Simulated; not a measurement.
## Cu_i (void) in GaN (F-43m), charge +2

One charge state (+2) of a interstitial in GaN (F-43m), run in a cell of 54 host atoms with 1 Cu put in.

Main program and level: unnamed code; plane-wave PAW DFT, r2SCAN; relaxation and single points of a defect supercell at fixed charge in a uniform background.

### 1. Set-up

The cell holds 55 atoms: 27 Ga, 27 N and 1 Cu. Its edges and angles: a = 9.542 Å, b = 9.542 Å, c = 9.542 Å, α = 60.0°, β = 60.0°, γ = 60.0°. It derives from GaN (space group F-43m). Nearest the centre at fractional (0.250, 0.250, 0.917): Cu55 at 0.00 Å, Ga25 at 1.95 Å, Ga7 at 1.95 Å, Ga19 at 1.95 Å, Ga29 at 1.95 Å, N20 at 2.25 Å, N8 at 2.25 Å, N2 at 2.25 Å. The cell carries charge +2.

Structure file:

```xyz
55
Lattice="0.0000 6.7473 6.7473 6.7473 0.0000 6.7473 6.7473 6.7473 0.0000" Properties=species:S:1:pos:R:3 pbc="T T T"
Ga    0.0000    0.0000    0.0000
N     1.1245    1.1245    1.1245
Ga    2.2491    2.2491    0.0000
N     3.3736    3.3736    1.1245
Ga    4.4982    4.4982    0.0000
N     5.6227    5.6227    1.1245
Ga    2.2491    0.0000    2.2491
N     3.3736    1.1245    3.3736
Ga    4.4982    2.2491    2.2491
N     5.6227    3.3736    3.3736
Ga    6.7473    4.4982    2.2491
N     7.8718    5.6227    3.3736
Ga    4.4982    0.0000    4.4982
N     5.6227    1.1245    5.6227
Ga    6.7473    2.2491    4.4982
N     7.8718    3.3736    5.6227
Ga    8.9964    4.4982    4.4982
N    10.1209    5.6227    5.6227
Ga    0.0000    2.2491    2.2491
N     1.1245    3.3736    3.3736
Ga    2.2491    4.4982    2.2491
N     3.3736    5.6227    3.3736
Ga    4.4982    6.7473    2.2491
N     5.6227    7.8718    3.3736
Ga    2.2491    2.2491    4.4982
N     3.3736    3.3736    5.6227
Ga    4.4982    4.4982    4.4982
N     5.6227    5.6227    5.6227
Ga    6.7473    6.7473    4.4982
N     7.8718    7.8718    5.6227
Ga    4.4982    2.2491    6.7473
N     5.6227    3.3736    7.8718
Ga    6.7473    4.4982    6.7473
N     7.8718    5.6227    7.8718
Ga    8.9964    6.7473    6.7473
N    10.1209    7.8718    7.8718
Ga    0.0000    4.4982    4.4982
N     1.1245    5.6227    5.6227
Ga    2.2491    6.7473    4.4982
N     3.3736    7.8718    5.6227
Ga    4.4982    8.9964    4.4982
N     5.6227   10.1209    5.6227
Ga    2.2491    4.4982    6.7473
N     3.3736    5.6227    7.8718
Ga    4.4982    6.7473    6.7473
N     5.6227    7.8718    7.8718
Ga    6.7473    8.9964    6.7473
N     7.8718   10.1209    7.8718
Ga    4.4982    4.4982    8.9964
N     5.6227    5.6227   10.1209
Ga    6.7473    6.7473    8.9964
N     7.8718    7.8718   10.1209
Ga    8.9964    8.9964    8.9964
N    10.1209   10.1209   10.1209
Cu    7.8718    7.8718    3.3736
```

Screening for the image-charge correction: ε∞ = 6.00, ε0 = 10.56, computed on the host (DFPT, PBEsol, on the r2SCAN cell), and a cell off the functional's own equilibrium shifts the ionic part.

The cell's shortest repeat is 9.5 Å.

The run is spin-polarised, with the moment locked to 1 μB.

### 2. Relaxing the atoms, r2SCAN

Each atom starts 0.05 Å or so off its site in a random direction: a symmetric start keeps its symmetry, and would miss off-centre moves and Jahn–Teller distortions. Forces are taken on a 2×2×2 shifted mesh. The cell holds 2 electrons fewer than the neutral one, with a uniform background that keeps it neutral on the whole. The electron count is odd, so at least one spin is unpaired; this run locks the moment at 1 μB.

Contents of qp2_M1.relax/input.yaml:

```yaml
crystal:
  lattice:
    - [0.0, 6.74729083, 6.74729083]
    - [6.74729083, 0.0, 6.74729083]
    - [6.74729083, 6.74729083, 0.0]
  atoms:
    - { symbol: Ga, position: [0.0, 0.0, 0.0] }
    - { symbol: "N", position: [0.08333333, 0.08333333, 0.08333333] }
    - { symbol: Ga, position: [0.0, 0.0, 0.33333333] }
    - { symbol: "N", position: [0.08333333, 0.08333333, 0.41666667] }
    - { symbol: Ga, position: [0.0, 0.0, 0.66666667] }
    - { symbol: "N", position: [0.08333333, 0.08333333, 0.75] }
    - { symbol: Ga, position: [0.0, 0.33333333, 0.0] }
    - { symbol: "N", position: [0.08333333, 0.41666667, 0.08333333] }
    - { symbol: Ga, position: [0.0, 0.33333333, 0.33333333] }
    - { symbol: "N", position: [0.08333333, 0.41666667, 0.41666667] }
    - { symbol: Ga, position: [0.0, 0.33333333, 0.66666667] }
    - { symbol: "N", position: [0.08333333, 0.41666667, 0.75] }
    - { symbol: Ga, position: [0.0, 0.66666667, 0.0] }
    - { symbol: "N", position: [0.08333333, 0.75, 0.08333333] }
    - { symbol: Ga, position: [0.0, 0.66666667, 0.33333333] }
    - { symbol: "N", position: [0.08333333, 0.75, 0.41666667] }
    - { symbol: Ga, position: [0.0, 0.66666667, 0.66666667] }
    - { symbol: "N", position: [0.08333333, 0.75, 0.75] }
    - { symbol: Ga, position: [0.33333333, 0.0, 0.0] }
    - { symbol: "N", position: [0.41666667, 0.08333333, 0.08333333] }
    - { symbol: Ga, position: [0.33333333, 0.0, 0.33333333] }
    - { symbol: "N", position: [0.41666667, 0.08333333, 0.41666667] }
    - { symbol: Ga, position: [0.33333333, 0.0, 0.66666667] }
    - { symbol: "N", position: [0.41666667, 0.08333333, 0.75] }
    - { symbol: Ga, position: [0.33333333, 0.33333333, 0.0] }
    - { symbol: "N", position: [0.41666667, 0.41666667, 0.08333333] }
    - { symbol: Ga, position: [0.33333333, 0.33333333, 0.33333333] }
    - { symbol: "N", position: [0.41666667, 0.41666667, 0.41666667] }
    - { symbol: Ga, position: [0.33333333, 0.33333333, 0.66666667] }
    - { symbol: "N", position: [0.41666667, 0.41666667, 0.75] }
    - { symbol: Ga, position: [0.33333333, 0.66666667, 0.0] }
    - { symbol: "N", position: [0.41666667, 0.75, 0.08333333] }
    - { symbol: Ga, position: [0.33333333, 0.66666667, 0.33333333] }
    - { symbol: "N", position: [0.41666667, 0.75, 0.41666667] }
    - { symbol: Ga, position: [0.33333333, 0.66666667, 0.66666667] }
    - { symbol: "N", position: [0.41666667, 0.75, 0.75] }
    - { symbol: Ga, position: [0.66666667, 0.0, 0.0] }
    - { symbol: "N", position: [0.75, 0.08333333, 0.08333333] }
    - { symbol: Ga, position: [0.66666667, 0.0, 0.33333333] }
    - { symbol: "N", position: [0.75, 0.08333333, 0.41666667] }
    - { symbol: Ga, position: [0.66666667, 0.0, 0.66666667] }
    - { symbol: "N", position: [0.75, 0.08333333, 0.75] }
    - { symbol: Ga, position: [0.66666667, 0.33333333, 0.0] }
    - { symbol: "N", position: [0.75, 0.41666667, 0.08333333] }
    - { symbol: Ga, position: [0.66666667, 0.33333333, 0.33333333] }
    - { symbol: "N", position: [0.75, 0.41666667, 0.41666667] }
    - { symbol: Ga, position: [0.66666667, 0.33333333, 0.66666667] }
    - { symbol: "N", position: [0.75, 0.41666667, 0.75] }
    - { symbol: Ga, position: [0.66666667, 0.66666667, 0.0] }
    - { symbol: "N", position: [0.75, 0.75, 0.08333333] }
    - { symbol: Ga, position: [0.66666667, 0.66666667, 0.33333333] }
    - { symbol: "N", position: [0.75, 0.75, 0.41666667] }
    - { symbol: Ga, position: [0.66666667, 0.66666667, 0.66666667] }
    - { symbol: "N", position: [0.75, 0.75, 0.75] }
    - { symbol: Cu, position: [0.25, 0.25, 0.916667] }
  host:
    repeats: [3, 3, 3]
    atoms:
      - { symbol: Ga, position: [0.0, 0.0, 0.0] }
      - { symbol: "N", position: [0.25, 0.25, 0.25] }
total_charge: 2
basis:
  ecutwfc: 500
  xc_grid: 2
hamiltonian:
  xc: r2scan
  pseudopotentials: { kind: paw, paw: { folder: soft_1 } }
kpoints:
  mp_grid: { grid: [2, 2, 2], shift: [0.5, 0.5, 0.5] }
magnetization:
  spin_polarized: true
  initial_magnetization: 1
  spin_locking: { lock_magnetization: hard }
scf:
  occupations: { method: fixed }
  max_iter: 80
output:
  forces: true
  charged_corrections:
    epsilon: 6.0
    static_epsilon: 10.56
    defect_position: [0.25, 0.25, 0.916667]
relax:
  f_tol: 0.02
  max_steps: 80
  random_displacement: { amplitude: 0.05, seed: 9887 }
checkpoint:
  write: "../qp2_M1.relax.run"
  compress: false
  write_wavefunctions: true
  write_every: 100000
```

Command:

```bash
$ dft run input.yaml --threads 4 --pin off --max-ram 15073MiB --backend cpu --events-out ev --progress --plain --runs-dir out
```

Numbers of over 12 decimals in the logs are rounded to 6 here.

Output:

```text
[... repeated set-up lines and file paths are left out, and long positions are rounded to six places ...]
Warning: This run holds its total moment fixed (magnetization.spin_locking.lock_magnetization: hard) and mixes its density by anderson or broyden (scf.mixing.algorithm, typed or taken by auto). [...]
Engine: dft, aarch64-unknown-linux-gnu
Pseudopotentials: kind: paw
Pseudopotential: Ga, paw, valence charge 13, recommended cutoff 500 eV (meta_gga), soft_1/Ga.paw
Pseudopotential: N, paw, valence charge 5, recommended cutoff 500 eV (meta_gga), soft_1/N.paw
Pseudopotential: Cu, paw, valence charge 19, recommended cutoff 500 eV (meta_gga), soft_1/Cu.paw
Functional definition: r2SCAN
  parameter k0 = 0.174
  parameter k1 = 0.065
  parameter a1 = 4.9479
  exchange = r2scan_x(k0 = k0, k1 = k1, a1 = a1)
  correlation = r2scan_c
Crystal: 55 atoms, lattice volume = 614.353 Å³
Basis set: ecut = 500 eV, 15593 PW (Γ), exchange–correlation on 144×144×144 points (8 copies of the dense FFT grid, shifted against one another)
Bands: 307, of which v1, the nominal top of the filled ones, is band 252 counted from 1 (251 counted from 0)
Symmetry: 1 space group operations
k-points: 4 of 8 (time reversal used)
Non-local potential: Ga, projectors of the file, l = 0: 2, l = 1: 2, l = 2: 3, l = 3: 1
Non-local potential: N, projectors of the file, l = 0: 2, l = 1: 2, l = 2: 1
Non-local potential: Cu, projectors of the file, l = 0: 3, l = 1: 2, l = 2: 3, l = 3: 1
PAW form: soft (Blöchl's): semilocal exchange-correlation on the pseudo side does not see the compensation charge
PAW frozen core: Ga, regenerated for the run's functional (the file was generated under x = pbe(κ = 0.804, μ = 0.219515), c = pbe(β = 0.066725))
PAW frozen core: N, regenerated for the run's functional (the file was generated under x = pbe(κ = 0.804, μ = 0.219515), c = pbe(β = 0.066725))
PAW frozen core: Cu, regenerated for the run's functional (the file was generated under x = pbe(κ = 0.804, μ = 0.219515), c = pbe(β = 0.066725))
PAW one-centre angular grid: Ga, 590 points (default); XC on 160 Gauss nodes
PAW one-centre angular grid: N, 302 points (default); XC on 160 Gauss nodes
PAW one-centre angular grid: Cu, 590 points (default); XC on 160 Gauss nodes
Initial density: superposition of atomic densities (chi_scale 0.1, normalization cell, long waves kept (reshape's long-wave potential 0.14 eV rms))
Starting moments: Σ|m| = 1 μB on 55 of 55 sites
Initial wavefunctions: pseudopotential atomic-orbital guess
Functional: x = r2scan, c = r2scan; τ floored in thin density (d = 2e-4 eV/Å³)
SCF iter   1: F=—  HF=-119421.180835 eV  |F-HF|=—  |Δ(HF+E_count)|=         —  Δρ=6.33e-2 (↑6.25e-2 ↓6.33e-2)  dr2=7.20e1  dr2_τ=1.80e0  dr2_m=3.38e-2  M=1.000 μB ∫|m|=1.032 μB  β_m=1.20  ethr=3.10e-3  ⟨swp⟩=5.0  Hψ=6834  notcnv=0  defer=424
preconditioner: auto → Resta (q_TF=auto, 2.639 Å⁻¹)  ε∞=4.4  [insulator: Δε(μ)=0.057 eV  Ē_g=18.057 eV  n_scr=180 (ndim 8)  ℏωp=33.3 eV  f_vac=0.000  ε∞_Penn≈4.4]
spin=Collinear: Resta preconditioning applied to the charge; magnetization (m = ρ↑ − ρ↓) channel mixes plain (no charge-response kernel on spin).
SCF iter   2: F=—  HF=-119407.972014 eV  |F-HF|=—  |Δ(HF+E_count)|=    1.32e1  Δρ=4.03e-2 (↑4.03e-2 ↓3.97e-2)  dr2=2.69e1  dr2_τ=9.10e-2  dr2_m=1.94e-3  M=1.000 μB ∫|m|=1.210 μB  β_m=1.20  ethr=3.10e-3  ⟨swp⟩=2.5  Hψ=4664  notcnv=0  defer=409  κ⁻¹=1.0e0(r=1)
SCF iter   3: F=—  HF=-119404.824794 eV  |F-HF|=—  |Δ(HF+E_count)|=    3.15e0  Δρ=1.71e-2 (↑1.65e-2 ↓1.71e-2)  dr2=4.06e0  dr2_τ=2.34e-2  dr2_m=2.38e-3  M=1.000 μB ∫|m|=1.276 μB  β_m=1.20  ethr=3.10e-3  ⟨swp⟩=2.1  Hψ=4043  notcnv=0  defer=417  κ⁻¹=7.4e-2(r=2)
SCF iter   4: F=—  HF=-119404.518511 eV  |F-HF|=—  |Δ(HF+E_count)|=   3.06e-1  Δρ=9.01e-3 (↑9.01e-3 ↓8.85e-3)  dr2=1.20e0  dr2_τ=1.10e-2  dr2_m=3.73e-4  M=1.000 μB ∫|m|=1.239 μB  β_m=1.20  ethr=8.06e-4  ⟨swp⟩=2.0  Hψ=2708  notcnv=0  defer=426  κ⁻¹=9.9e-3(r=3)
SCF iter   5: F=—  HF=-119404.458000 eV  |F-HF|=—  |Δ(HF+E_count)|=   6.05e-2  Δρ=2.90e-3 (↑2.90e-3 ↓2.86e-3)  dr2=1.08e-1  dr2_τ=6.30e-4  dr2_m=1.40e-3  M=1.000 μB ∫|m|=1.224 μB  β_m=1.20  ethr=2.39e-4  ⟨swp⟩=3.0  Hψ=4059  notcnv=0  defer=428  κ⁻¹=9.0e-4(r=4)
SCF iter   6: F=—  HF=-119404.480055 eV  |F-HF|=—  |Δ(HF+E_count)|=   2.21e-2  Δρ=2.33e-3 (↑2.33e-3 ↓2.26e-3)  dr2=6.36e-2  dr2_τ=3.09e-4  dr2_m=1.40e-4  M=1.000 μB ∫|m|=1.229 μB  β_m=1.20  ethr=2.14e-5  ⟨swp⟩=2.0  Hψ=2063  notcnv=0  defer=428  κ⁻¹=2.5e-4(r=5)
SCF iter   7: F=—  HF=-119404.512187 eV  |F-HF|=—  |Δ(HF+E_count)|=   3.21e-2  Δρ=9.31e-4 (↑9.31e-4 ↓9.18e-4)  dr2=1.01e-2  dr2_τ=5.88e-5  dr2_m=4.52e-4  M=1.000 μB ∫|m|=1.245 μB  β_m=1.20  ethr=1.26e-5  ⟨swp⟩=2.5  Hψ=4075  notcnv=0  defer=428  κ⁻¹=1.0e-4(r=6)
SCF iter   8: F=—  HF=-119404.515746 eV  |F-HF|=—  |Δ(HF+E_count)|=   3.56e-3  Δρ=4.89e-4 (↑3.51e-4 ↓4.89e-4)  dr2=3.16e-3  dr2_τ=1.14e-5  dr2_m=7.63e-5  M=1.000 μB ∫|m|=1.243 μB  β_m=1.20  ethr=2.01e-6  ⟨swp⟩=3.0  Hψ=4075  notcnv=0  defer=428  κ⁻¹=4.7e-5(r=7)
SCF iter   9: F=—  HF=-119404.516260 eV  |F-HF|=—  |Δ(HF+E_count)|=   5.14e-4  Δρ=2.77e-4 (↑1.67e-4 ↓2.77e-4)  dr2=8.28e-4  dr2_τ=2.62e-6  dr2_m=3.04e-5  M=1.000 μB ∫|m|=1.238 μB  β_m=1.20  ethr=6.28e-7  ⟨swp⟩=2.0  Hψ=4262  notcnv=0  defer=420  κ⁻¹=4.6e-6(r=8)
[...]
relax step   6: F+E_penalty+E_count = -119409.21546420 eV  Δ(F+E_penalty+E_count) = -8.385e-4 eV  max|allowed force component| = 2.317e-2 eV/Å  Δτ_max = 0.0180 Å  (9 SCF iters, dr2 threshold 5.46e-7 eV, accepted)
[...]
relax step   7: F+E_penalty+E_count = -119409.21602961 eV  Δ(F+E_penalty+E_count) = -5.654e-4 eV  max|allowed force component| = 1.258e-2 eV/Å  Δτ_max = 0.0083 Å  (10 SCF iters, accepted)
NSCF: frozen V_eff on 4 k-points
the band table was solved once a step of the walk had ended and its energy, with any forces and stress, was formed, with the checks that follow a solve (9599 applications of the Hamiltonian). They found nothing against the state; [...]
iter 1 solved again at ethr=3.14e-12 eV; its pass at ethr=3.10e-3 eV (dr2=1.58e-8 eV) is discarded
SCF iter   1: F=—  HF=-119409.216030 eV  |F-HF|=—  |Δ(HF+E_count)|=         —  Δρ=1.30e-6 (↑8.44e-7 ↓1.30e-6)  dr2=1.60e-8  dr2_τ=9.38e-11  dr2_m=9.71e-10  M=1.000 μB ∫|m|=1.188 μB  β_m=1.20  ethr=3.14e-12  ⟨swp⟩=2.5  Hψ=8753  notcnv=0
SCF iter   2: F=-119409.216030 eV  HF=-119409.216030 eV  |F-HF|=3.19e-9  |Δ(HF+E_count)|=   3.54e-9  Δρ=7.08e-7 (↑7.08e-7 ↓5.25e-7)  dr2=5.59e-9  dr2_τ=3.09e-11  dr2_m=1.83e-10  M=1.000 μB ∫|m|=1.188 μB  ethr=3.14e-12  ⟨swp⟩=3.0  Hψ=4508  notcnv=0
SCF 8 converged in 2 iterations: F = -119409.216030 eV  dr2 = 5.59e-9
NSCF: frozen V_eff on 4 k-points
the band table was solved once a step of the walk had ended and its energy, with any forces and stress, was formed, with the checks that follow a solve (7312 applications of the Hamiltonian). They found nothing against the state; [...]
SCF converged after 2 iterations
Stability not checked: this state was not tested for a lower state beside it, because the mixer in use, unlike msr1, does not test its closes by its own steps (another_mixer; see scf.mixing.algorithm and scf.lower_state_search)
Magnetization: 1.0000 μB (252.0000 up, 251.0000 down)
Absolute magnetization: 1.1870 μB (∫|ρ↑−ρ↓|, with the PAW one-centre terms)
Spin contamination: 0.0033 ħ² per cell (⟨S²⟩ above its minimum at these occupations)
Per-site moments (μB) at R_I (Å): [(0.00166606, 0.797455), (0.096522, 0.819516), (0.00175797, 0.797128), [... 52 left out ...]
Free energy (F): -119409.216030 eV
Harris-Foulkes:  -119409.216030 eV  (|F-HF|=3.19e-9)
Internal energy: -119409.216030 eV  (E = F + TS)
E sigma→0 (E₀):  -119409.216030 eV
Fermi energy:    9.866332 (↑ 9.729064, ↓ 9.866332) eV
--- Per-component energies (eV) ---
  E_band       = -770.940410
  E_kinetic    = 6732.943613
  E_local      = -44267.959332  (includes V_loc(G=0)·N_el)
  E_nonlocal   = -528.925980
  E_hartree    = 26960.821025
  E_xc         = -3174.521353
  E_vxc        = -3848.340500  (∫ρ·V_xc dr)
  E_paw        = -59647.859001  (= ΣΔE_a)
  E_vpaw       = -12990.610258  (= ΣTr[D̂ρ^β])
  E_aug_tail   = 0.001001  (compensation charges beyond the density's cutoff)
  E_vtau       = 210.314253  (kinetic-family band-sum trace: ∫τ·v_τ [+ j·A + Jᵃ·Aᵃ] dr)
  E_ewald      = -45464.983882
  E_core_change = -18.732121  (= ΣΔE_core)
  E_smearing   = -0.000000  (= −TS)
  E_closure    = -0.000000  (closes the sum)
  E_deformation_potential = 37.030345  (in the stress; not in F)
  Σ components = -119409.216030   (vs F -119409.216030, Δ=0.00e0)
--- Forces (eV/Å), atoms counted from 1 ---
  atom   1  Ga    -0.00018147     0.00469688    -0.00034621
  atom   2  N     -0.00040037    -0.00055075    -0.00430412
  [... 4 atoms left out ...]
  atom   7  Ga     0.00198841     0.00203198     0.01157333
  atom   8  N      0.00632799     0.00057272    -0.00423808
  [... 3 atoms left out ...]
  atom  12  N     -0.00109310    -0.00450634    -0.00318909
  [... 6 atoms left out ...]
  atom  19  Ga     0.00399570    -0.00770732     0.00824405
  atom  20  N     -0.00293536     0.00816765    -0.00506239
  [... 4 atoms left out ...]
  atom  25  Ga     0.00357110    -0.01257004     0.00262793
  [... 3 atoms left out ...]
  atom  29  Ga     0.00391317     0.00673460     0.00059729
  atom  30  N     -0.00456040    -0.00212666    -0.00244078
  [... 24 atoms left out ...]
  atom  55  Cu     0.00544769     0.00578745     0.01001101
  max |Σ_I F_I| component: 1.14e-3 eV/Å
--- Charged-cell corrections in eV (Makov–Payne, q = +2.000 e, ε = 10.560) ---
  F (periodic)     = -119409.216030  (uncorrected; the corrections below are reported, never added to it)
  E_corr1          = +0.926584  (monopole, q²α_M/2εL)
  F Makov-Payne    = -119408.289446  (F + E_corr1; no measured alignment; for a localised charge, not one spread in a band: unchecked)
  no potential alignment in this run, which stands beside a crystal: run the host's input off dft write-host-input, and read the two finished runs by dft place-levels (neither reads a slab, a wire or a sheet, whose cell leaves a vacuum)
--- Band table (eV; the first three rows and the last of 8) ---
  k-point 0 ↑: bands = ["-107.1176", "-63.1838", "-63.1791", "-62.5484", [... 299 left out ...] "19.2306", "19.3774", "20.1574", "20.2704"]
  k-point 1 ↑: bands = ["-107.1176", "-63.1838", "-63.1791", "-62.5484", [... 299 left out ...] "18.9352", "19.4476", "19.6450", "19.8480"]
  [... further k-points left out ...]
--- Relaxed structure (7 steps of the walk, 7 accepted, 0 SCFs on fresh bases) ---
  F+E_penalty+E_count = -119409.21602961 eV   max|allowed force component| = 1.258e-2 eV/Å
  atoms:
    - { symbol: Ga, position: [0.000857, 0.001254, -0.003618] }
    - { symbol: N, position: [0.087952, 0.086973, 0.078546] }
    [... 4 atoms left out ...]
    - { symbol: Ga, position: [-0.029787, 0.346425, 0.012865] }
    - { symbol: N, position: [0.079745, 0.420318, 0.086571] }
    [... 3 atoms left out ...]
    - { symbol: N, position: [0.087936, 0.412281, 0.753271] }
    [... 6 atoms left out ...]
    - { symbol: Ga, position: [0.347626, -0.030789, 0.002552] }
    - { symbol: N, position: [0.413322, 0.086618, 0.078416] }
    [... 4 atoms left out ...]
    - { symbol: Ga, position: [0.337323, 0.346050, 0.012472] }
    [... 3 atoms left out ...]
    - { symbol: Ga, position: [0.347580, 0.336342, 0.635468] }
    - { symbol: N, position: [0.413358, 0.412257, 0.752818] }
    [... 24 atoms left out ...]
    - { symbol: Cu, position: [0.250297, 0.249424, 0.915647] }
```

It took 22 min on 4 threads of Arm Neoverse V1, shared host; peak memory 6.3 GiB.

Relaxation path:

```csv
step,energy less that of the first step (eV),largest force component (eV/Å)
1,0.0000,6.6197
2,-3.7651,2.6895
3,-4.6700,0.2291
4,-4.6943,0.1048
5,-4.6980,0.0511
6,-4.6989,0.0232
7,-4.6994,0.0126
```

The atoms that moved most (Å, from the sites as typed, ahead of the random displacement, the mean shift of all atoms taken out):

```csv
atom,dx,dy,dz,length
Ga7,0.184,-0.113,-0.114,0.244
Ga19,-0.182,0.115,-0.113,0.243
Ga29,-0.181,-0.113,0.115,0.243
Ga25,0.179,0.113,0.111,0.239
N44,0.066,-0.060,-0.060,0.107
N28,-0.066,-0.060,0.059,0.107
N32,-0.066,0.058,-0.060,0.107
N26,0.064,0.057,0.057,0.103
```

The largest force component ends at 0.0126 eV/Å, within the tolerance of 0.02 eV/Å. The energy fell by 4.70 eV, counted from the randomly displaced start.

Neighbours of Cu55 at the end:

```csv
atom,distance (Å)
Ga7,2.183
Ga29,2.184
Ga19,2.184
Ga25,2.186
N12,2.191
N2,2.191
N20,2.198
N30,2.199
```

(Part 1 of 2 ends here.)

[Logs are printed without paths, hosts, clocks, repeated set-up lines and the standing remarks that a program may print on its own settings, such as how far it seeks lower states.]

[Hosts, paths, dates, database ids (printed as entryN), source tags and the programs' standing remarks are cut or masked in the printed files.]

[A defect's name tells the site on which it was built; relaxed atoms can leave that site.]

[For some hosts the program warned that the k-mesh of the response run may be too coarse for force constants and the static dielectric constant; such warnings are not shown here.]
